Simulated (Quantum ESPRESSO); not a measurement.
# Bilayer T-TiS2: surface electronic structure, part 4 of 9

How far below the vacuum do the levels of bilayer T-TiS2 lie, and where along the normal do they sit?

Quantum ESPRESSO 7.5; DFT, PBE, plane waves, ultrasoft GBRV pseudopotentials, scalar-relativistic.

So far. Step 2 (The crystal that the slab is cut from: self-consistent …): The run ends at a pressure of 0.57 GPa, with forces up to 0.13 eV/Å. Step 4 (Projected DOS and spectra): The DOS rests on a finite mesh, so a small value at the Fermi level is uncertain. At the Fermi level the DOS is 0.49 states/eV a cell, a small value.

## 5. Relaxing the atoms

System of this step: TiS2. The cell holds 6 atoms: 4 S and 2 Ti. Cell: a = 3.426 Å, b = 3.426 Å, c = 23.879 Å, α = 90.0°, β = 90.0°, γ = 120.0°. It derives from TiS2. How the cell was made: sheets cut from a layered crystal; 2 sheets. Regions: L1, 1 atom (1 S); L2, 1 atom (1 Ti); L3, 1 atom (1 S); rest, 3 atoms (2 S and 1 Ti). Vacuum lies along c.

The cut or typed positions aren't at rest, and spectra shift with geometry, so the relaxation comes first. A dispersion term is on, which sets the spacing of the sheets.

The input, relax.in:

```
&control
  calculation = 'relax'
  prefix = 'pes'
  outdir = './tmp'
  pseudo_dir = './pp'
  tprnfor = .true.
  nstep = 45
  forc_conv_thr = 0.00117
/
&system
  ibrav = 0
  nat = 6
  ntyp = 2
  ecutwfc = 40.0
  ecutrho = 200.0
  occupations = 'smearing'
  nbnd = 32
  smearing = 'fd'
  degauss = 0.00367
  vdw_corr = 'dft-d3'
  dftd3_version = 4
/
&electrons
  conv_thr = 6e-09
  mixing_beta = 0.3
  electron_maxstep = 120
  mixing_mode = 'local-TF'
/
&ions
/
ATOMIC_SPECIES
S 32.0600 s_pbe_v1.4.uspp.F.UPF
Ti 47.8670 ti_pbe_v1.4.uspp.F.UPF
CELL_PARAMETERS angstrom
 3.425741693 0.000000000 0.000000000
 -1.712870846 2.966779333 0.000000000
 0.000000000 0.000000000 23.878947381
ATOMIC_POSITIONS crystal
S 0.666666667 0.333333333 0.685915804
Ti 0.333333333 0.666666667 0.627201567
S 0.000000000 0.000000000 0.568467835
S 0.666666667 0.333333333 0.431474810
Ti 0.333333333 0.666666667 0.372706794
S 0.000000000 0.000000000 0.314084196
K_POINTS automatic
12 12 1 0 0 0
```

On the command line:

```console
$ OMP_NUM_THREADS=1 mpirun -n 8 pw.x -nk 8 -in relax.in > relax.out
```

The program printed:

```text
[banner, memory and clock lines left out]
Program PWSCF v.7.5 starts

          URL

     Message from routine setup:
     using ibrav=0 with symmetry is DISCOURAGED, use correct ibrav instead

     G-vector sticks info

     bravais-lattice index     =            0
     lattice parameter (alat)  =       6.4737  a.u.
     unit-cell volume          =    1637.7652 (a.u.)^3
     number of atoms/cell      =            6
     number of atomic types    =            2
     number of electrons       =        48.00
     number of Kohn-Sham states=           32
     kinetic-energy cutoff     =      40.0000  Ry
     charge density cutoff     =     200.0000  Ry
     scf convergence threshold =      6.0E-09
     mixing beta               =       0.3000
     number of iterations used =            8  local-TF  mixing
     energy convergence thresh.=      1.0E-04
     force convergence thresh. =      1.2E-03
     Exchange-correlation=  SLA  PW   PBX  PBC
                           (   1   4   3   4   0   0   0)
     nstep                     =           45

     celldm(1)=   6.473714  celldm(2)=   0.000000  celldm(3)=   0.000000
     celldm(4)=   0.000000  celldm(5)=   0.000000  celldm(6)=   0.000000

     crystal axes: (cart. coord. in units of alat)
               a(1) = (   1.000000   0.000000   0.000000 )
               a(2) = (  -0.500000   0.866025   0.000000 )
               a(3) = (   0.000000   0.000000   6.970446 )

     reciprocal axes: (cart. coord. in units 2 pi/alat)
               b(1) = (  1.000000  0.577350 -0.000000 )
               b(2) = (  0.000000  1.154701  0.000000 )
               b(3) = (  0.000000 -0.000000  0.143463 )

     PseudoPot. # 1 for S  read from file:
     ./pp/s_pbe_v1.4.uspp.F.UPF
     Pseudo is Ultrasoft + core correction, Zval =  6.0
     Generated by new atomic code, or converted to UPF format
     Using radial grid of  907 points,  6 beta functions with:
                l(1) =   0
                l(2) =   0
                l(3) =   1
                l(4) =   1
                l(5) =   2
                l(6) =   2
     Q(r) pseudized with  8 coefficients,  rinner =    1.300   1.300   1.300
                                                       1.300   1.300

     PseudoPot. # 2 for Ti read from file:
     ./pp/ti_pbe_v1.4.uspp.F.UPF
     Pseudo is Ultrasoft + core correction, Zval = 12.0
     Generated by new atomic code, or converted to UPF format
     Using radial grid of  851 points,  6 beta functions with:
                l(1) =   0
                l(2) =   0
                l(3) =   1
                l(4) =   1
                l(5) =   2
                l(6) =   2
     Q(r) pseudized with  6 coefficients,  rinner =    1.000   1.000   1.000
                                                       1.000   1.000

     atomic species   valence    mass     pseudopotential
     S                 6.00    32.06000     S ( 1.00)
     Ti               12.00    47.86700     Ti( 1.00)

      6 Sym. Ops. (no inversion) found

   Cartesian axes

     site n.     atom                  positions (alat units)
         1        S      tau(   1) = (   0.5000000   0.2886751   4.7811391  )
         2        Ti     tau(   2) = (  -0.0000000   0.5773503   4.3718746  )
         3        S      tau(   3) = (   0.0000000   0.0000000   3.9624743  )
         4        S      tau(   4) = (   0.5000000   0.2886751   3.0075719  )
         5        Ti     tau(   5) = (  -0.0000000   0.5773503   2.5979326  )
         6        S      tau(   6) = (   0.0000000   0.0000000   2.1893069  )

     DFT-D3 Dispersion Correction (3-body terms):
       Reference C6 values for interpolation:

         atom   Coordination number   C6
         S          0.000           268.01
         S          0.995           261.99
         S          1.990           251.62
         Ti         0.000          2723.84
         Ti         1.830           604.00
         Ti         3.868           643.18

       Values used:

         atom   Coordination number  R0_AB[au]  C6      C8
         S          3.291            3.128    251.62  12327.25
         Ti         7.797            3.557    643.18  76289.64
         S          3.328            3.128    251.62  12327.25
         S          3.328            3.128    251.62  12327.25
         Ti         7.797            3.557    643.18  76289.64
         S          3.292            3.128    251.62  12327.25

         Molecular C6 ( Ry / a.u.^6 ) =     12928.38

     number of k points=    19  Fermi-Dirac smearing, width (Ry)=  0.0037
                       cart. coord. in units 2pi/alat
        k(    1) = (   0.0000000   0.0000000   0.0000000), wk =   0.0138889
        k(    2) = (   0.0000000   0.0962250   0.0000000), wk =   0.0833333
        k(    3) = (   0.0000000   0.1924501   0.0000000), wk =   0.0833333
        k(    4) = (   0.0000000   0.2886751   0.0000000), wk =   0.0833333
        k(    5) = (   0.0000000   0.3849002   0.0000000), wk =   0.0833333
        k(    6) = (   0.0000000   0.4811252   0.0000000), wk =   0.0833333
        k(    7) = (   0.0000000  -0.5773503   0.0000000), wk =   0.0416667
        k(    8) = (   0.0833333   0.1443376   0.0000000), wk =   0.0833333
        k(    9) = (   0.0833333   0.2405626   0.0000000), wk =   0.1666667
        k(   10) = (   0.0833333   0.3367877   0.0000000), wk =   0.1666667
        k(   11) = (   0.0833333   0.4330127   0.0000000), wk =   0.1666667
        k(   12) = (   0.0833333   0.5292377   0.0000000), wk =   0.1666667
        k(   13) = (   0.1666667   0.2886751   0.0000000), wk =   0.0833333
        k(   14) = (   0.1666667   0.3849002   0.0000000), wk =   0.1666667
        k(   15) = (   0.1666667   0.4811252   0.0000000), wk =   0.1666667
        k(   16) = (   0.1666667   0.5773503   0.0000000), wk =   0.0833333
        k(   17) = (   0.2500000   0.4330127   0.0000000), wk =   0.0833333
        k(   18) = (   0.2500000   0.5292377   0.0000000), wk =   0.1666667
        k(   19) = (   0.3333333   0.5773503   0.0000000), wk =   0.0277778

     Dense  grid:    78473 G-vectors     FFT dimensions: (  30,  30, 216)

     Smooth grid:    55855 G-vectors     FFT dimensions: (  27,  27, 192)

     Check: negative core charge=   -0.000002

     Initial potential from superposition of free atoms

     starting charge      45.9998, renormalised to      48.0000

     negative rho (up, down):  6.421E-03 0.000E+00
     Starting wfcs are   36 randomized atomic wfcs

     per-process dynamical memory:    88.3 Mb

     Self-consistent Calculation

     iteration #  1     ecut=    40.00 Ry     beta= 0.30
[...]
one-electron contribution =   -1871.95708423 Ry
     hartree contribution      =     939.34945414 Ry
     xc contribution           =     -69.76403342 Ry
     ewald contribution        =     666.90479126 Ry
     DFT-D3 Dispersion         =      -0.13304577 Ry

     convergence has been achieved in  16 iterations

[...]
Forces acting on atoms (cartesian axes, Ry/au):

[...]
atom    5 type  2   force =     0.00000000   -0.00000000    0.00050904
     atom    6 type  1   force =     0.00000000    0.00000000    0.00435327

     Total force =     0.005981     Total SCF correction =     0.000017
     Energy error            =      4.4E-05 Ry
     Gradient error          =      4.4E-03 Ry/Bohr

     number of scf cycles    =   6
     number of bfgs steps    =   5

     energy             old  =    -335.6003101745 Ry
     energy             new  =    -335.6003538710 Ry

     CASE: energy            _new < energy            _old

     new trust radius        =       0.0144915564 bohr
     new conv_thr            =            6.0E-11 Ry

ATOMIC_POSITIONS (crystal)
[...]
Ti               0.3333333330        0.6666666670        0.3735732177
S                0.0000000000        0.0000000000        0.3140524587

     XML data file
     NEW-OLD atomic charge density approx. for the potential

     Check: negative core charge=   -0.000002

[...]
per-process dynamical memory:   103.2 Mb

     Self-consistent Calculation

[...]
[... cut ...]
3.3154 -33.3153 -33.2700 -33.2700 -33.2696 -33.2696
[...]
k = 0.0000-0.5774 0.0000 (  6942 PWs)   bands (ev):

[...]
the Fermi energy is     0.6036 ev

!    total energy              =    -335.60135971 Ry
[...]
smearing contrib. (-TS)   =      -0.00045403 Ry
     internal energy E=F+TS    =    -335.60090568 Ry

     The total energy is F=E-TS. E is the sum of the following terms:
     one-electron contribution =   -1934.39102199 Ry
     hartree contribution      =     970.56450485 Ry
     xc contribution           =     -69.74398547 Ry
     ewald contribution        =     698.10464992 Ry
     DFT-D3 Dispersion         =      -0.13505298 Ry

     convergence has been achieved in  18 iterations

[...]
Forces acting on atoms (cartesian axes, Ry/au):

     atom    1 type  1   force =     0.00000000    0.00000000   -0.00893736
     atom    2 type  2   force =     0.00000000    0.00000000   -0.00146713
     atom    3 type  1   force =     0.00000000    0.00000000    0.00655946
     atom    4 type  1   force =     0.00000000    0.00000000   -0.00721847
     atom    5 type  2   force =     0.00000000   -0.00000000    0.00150919
     atom    6 type  1   force =     0.00000000    0.00000000    0.00955431

     Total force =     0.016454     Total SCF correction =     0.000029
     Energy error            =      4.1E-04 Ry
     Gradient error          =      9.6E-03 Ry/Bohr

     number of scf cycles    =  11
     number of bfgs steps    =  10

     energy             old  =    -335.6009534083 Ry
     energy             new  =    -335.6013597059 Ry

     CASE: energy            _new < energy            _old

     new trust radius        =       0.1100452561 bohr
     new conv_thr            =       0.0000000002 Ry

ATOMIC_POSITIONS (crystal)
S                0.6666666670        0.3333333330        0.6805350627
Ti               0.3333333330        0.6666666670        0.6206334478
S               -0.0000000000       -0.0000000000        0.5609286441
S                0.6666666670        0.3333333330        0.4391011344
Ti               0.3333333330        0.6666666670        0.3792965693
S                0.0000000000        0.0000000000        0.3193561477

     XML data file
     NEW-OLD atomic charge density approx. for the potential

     Check: negative core charge=   -0.000002

[...]
per-process dynamical memory:   103.2 Mb

     Self-consistent Calculation

[...]
total energy              =    -335.60189605 Ry
     estimated scf accuracy    <       0.00016064 Ry

     iteration # 10     ecut=    40.00 Ry     beta= 0.30
     Davidson diagonalization with overlap
     ethr =  1.16E-07,  avg # of iterations =  3.5

     negative rho (up, down):  5.803E-03 0.000E+00

     total energy              =    -335.60191675 Ry
     estimated scf accuracy    <       0.00002902 Ry

     iteration # 11     ecut=    40.00 Ry     beta= 0.30
     Davidson diagonalization with overlap
     ethr =  6.05E-08,  avg # of iterations =  2.2

     negative rho (up, down):  6.031E-03 0.000E+00

     total energy              =    -335.60192094 Ry
     estimated scf accuracy    <       0.00000286 Ry

     iteration # 12     ecut=    40.00 Ry     beta= 0.30
     Davidson diagonalization with overlap
     ethr =  5.96E-09,  avg # of iterations =  3.1

     negative rho (up, down):  6.078E-03 0.000E+00

     total energy              =    -335.60192112 Ry
     estimated scf accuracy    <       0.00000073 Ry

     iteration # 13     ecut=    40.00 Ry     beta= 0.30
     Davidson diagonalization with overlap
     ethr =  1.51E-09,  avg # of iterations =  2.1

     negative rho (up, down):  6.100E-03 0.000E+00

     total energy              =    -335.60192122 Ry
     estimated scf accuracy    <       0.00000005 Ry

     iteration # 14     ecut=    40.00 Ry     beta= 0.30
     Davidson diagonalization with overlap
     ethr =  1.10E-10,  avg # of iterations =  3.6

     negative rho (up, down):  6.117E-03 0.000E+00

     total energy              =    -335.60192121 Ry
     estimated scf accuracy    <       0.00000009 Ry

     iteration # 15     ecut=    40.00 Ry     beta= 0.30
     Davidson diagonalization with overlap
     ethr =  1.10E-10,  avg # of iterations =  3.1

     negative rho (up, down):  6.119E-03 0.000E+00

     total energy              =    -335.60192123 Ry
     estimated scf accuracy    <          3.8E-09 Ry

     iteration # 16     ecut=    40.00 Ry     beta= 0.30
     Davidson diagonalization with overlap
     ethr =  7.92E-12,  avg # of iterations =  3.5

     negative rho (up, down):  6.120E-03 0.000E+00

     total energy              =    -335.60192123 Ry
     estimated scf accuracy    <          5.4E-10 Ry

     iteration # 17     ecut=    40.00 Ry     beta= 0.30
     Davidson diagonalization with overlap
     ethr =  1.12E-12,  avg # of iterations =  3.8

     negative rho (up, down):  6.121E-03 0.000E+00

     End of self-consistent calculation

[...]
k = 0.0000 0.3849 0.0000 (  7003 PWs)   bands (ev):

[...]
k = 0.0000 0.4811 0.0000 (  6982 PWs)   bands (ev):

[...]
k = 0.0000-0.5774 0.0000 (  6942 PWs)   bands (ev):

[...]
k = 0.0833 0.1443 0.0000 (  7049 PWs)   bands (ev):

[...]
k = 0.0833 0.2406 0.0000 (  7028 PWs)   bands (ev):

[...]
k = 0.0833 0.3368 0.0000 (  7014 PWs)   bands (ev):

[...]
k = 0.0833 0.4330 0.0000 (  6977 PWs)   bands (ev):

   -57.0822 -57.0810 -33.3705 -33.3697 -33.2970 -33.2961 -33.2921 -33.2915
   -11.7244 -11.5938 -11.3516 -11.2606  -4.0490  -3.9457  -3.4975  -3.1957
    -2.5745  -2.1425  -2.0756  -2.0405  -1.2473  -1.1643  -1.0626  -0.7959
     0.9760   1.1044   2.0652   2.1027   2.3757   2.4667   3.6888   3.8664

          k = 0.0833 0.5292 0.0000 (  6952 PWs)   bands (ev):

   -57.0808 -57.0796 -33.3847 -33.3840 -33.3009 -33.3000 -33.2893 -33.2886
   -11.4935 -11.3996 -11.2612 -11.2113  -4.4355  -4.3889  -3.5660  -3.2538
    -2.2797  -2.1535  -2.1179  -2.0711  -1.4946  -1.2242  -1.0862  -0.9966
     0.9039   1.0404   2.0894   2.1019   2.4063   2.4429   3.8570   3.9912

          k = 0.1667 0.2887 0.0000 (  7021 PWs)   bands (ev):

   -57.0850 -57.0838 -33.3385 -33.3377 -33.2988 -33.2982 -33.
```

Elapsed: 7.5 min, on 8 MPI ranks of Arm Neoverse V2, shared host.

Step by step:

| step | energy less that of the first step (eV) | largest force (eV/Å) |
| --- | --- | --- |
| 1 | 0.0000 | 0.1234 |
| 2 | -0.0010 | 0.1057 |
| 3 | -0.0018 | 0.0883 |
| 4 | -0.0027 | 0.0632 |
| 5 | -0.0034 | 0.0730 |
| 6 | -0.0040 | 0.1119 |
| 7 | -0.0048 | 0.1389 |
| 8 | -0.0062 | 0.1650 |
| 9 | -0.0085 | 0.1908 |
| 10 | -0.0122 | 0.2176 |
| 11 | -0.0177 | 0.2457 |
| 12 | -0.0254 | 0.2664 |
| 13 | -0.0323 | 0.3094 |
| 14 | -0.0377 | 0.2407 |
| 15 | -0.0421 | 0.1537 |
| 16 | -0.0448 | 0.0187 |
| 17 | -0.0448 | 0.0108 |

The atoms that moved most (Å):

| atom | dx | dy | dz | length |
| --- | --- | --- | --- | --- |
| Ti5 | 0.000 | 0.000 | 0.260 | 0.260 |
| Ti2 | 0.000 | 0.000 | -0.259 | 0.259 |
| S4 | 0.000 | 0.000 | 0.259 | 0.259 |
| S3 | 0.000 | 0.000 | -0.259 | 0.259 |
| S1 | 0.000 | 0.000 | -0.252 | 0.252 |
| S6 | 0.000 | 0.000 | 0.251 | 0.251 |

The relaxed structure:

```cif
data_structure
_symmetry_space_group_name_H-M 'P 1'
_symmetry_Int_Tables_number 1
_cell_length_a 3.4257
_cell_length_b 3.4257
_cell_length_c 23.8789
_cell_angle_alpha 90.000
_cell_angle_beta 90.000
_cell_angle_gamma 120.000
_cell_volume 242.69
loop_
_atom_site_label
_atom_site_type_symbol
_atom_site_fract_x
_atom_site_fract_y
_atom_site_fract_z
_atom_site_occupancy
S1 S 0.66667 0.33333 0.67535 1
Ti2 Ti 0.33333 0.66667 0.61634 1
S3 S 0.00000 0.00000 0.55764 1
S4 S 0.66667 0.33333 0.44232 1
Ti5 Ti 0.33333 0.66667 0.38360 1
S6 S 0.00000 0.00000 0.32460 1
```

Numbers from this step:

* free energy: -4566.1162 eV
* Fermi energy: 0.6057 eV

The relaxation ends 7.5 meV an atom lower, with a largest force of 0.011 eV/Å.

(Part 4 of 9 ends here.)

[Logs are printed without paths, hosts, clocks, repeated set-up lines and the standing remarks that a program may print on its own settings, such as how far it seeks lower states.]

[Hosts, paths, dates, database ids (printed as entryN), source tags and the programs' standing remarks are cut or masked in the printed files.]

[Maps of the electrostatic potential energy from the unnamed code leave out the sawtooth potential of an applied field or a dipole correction, so their vacuum need not be flat; work functions include it.]
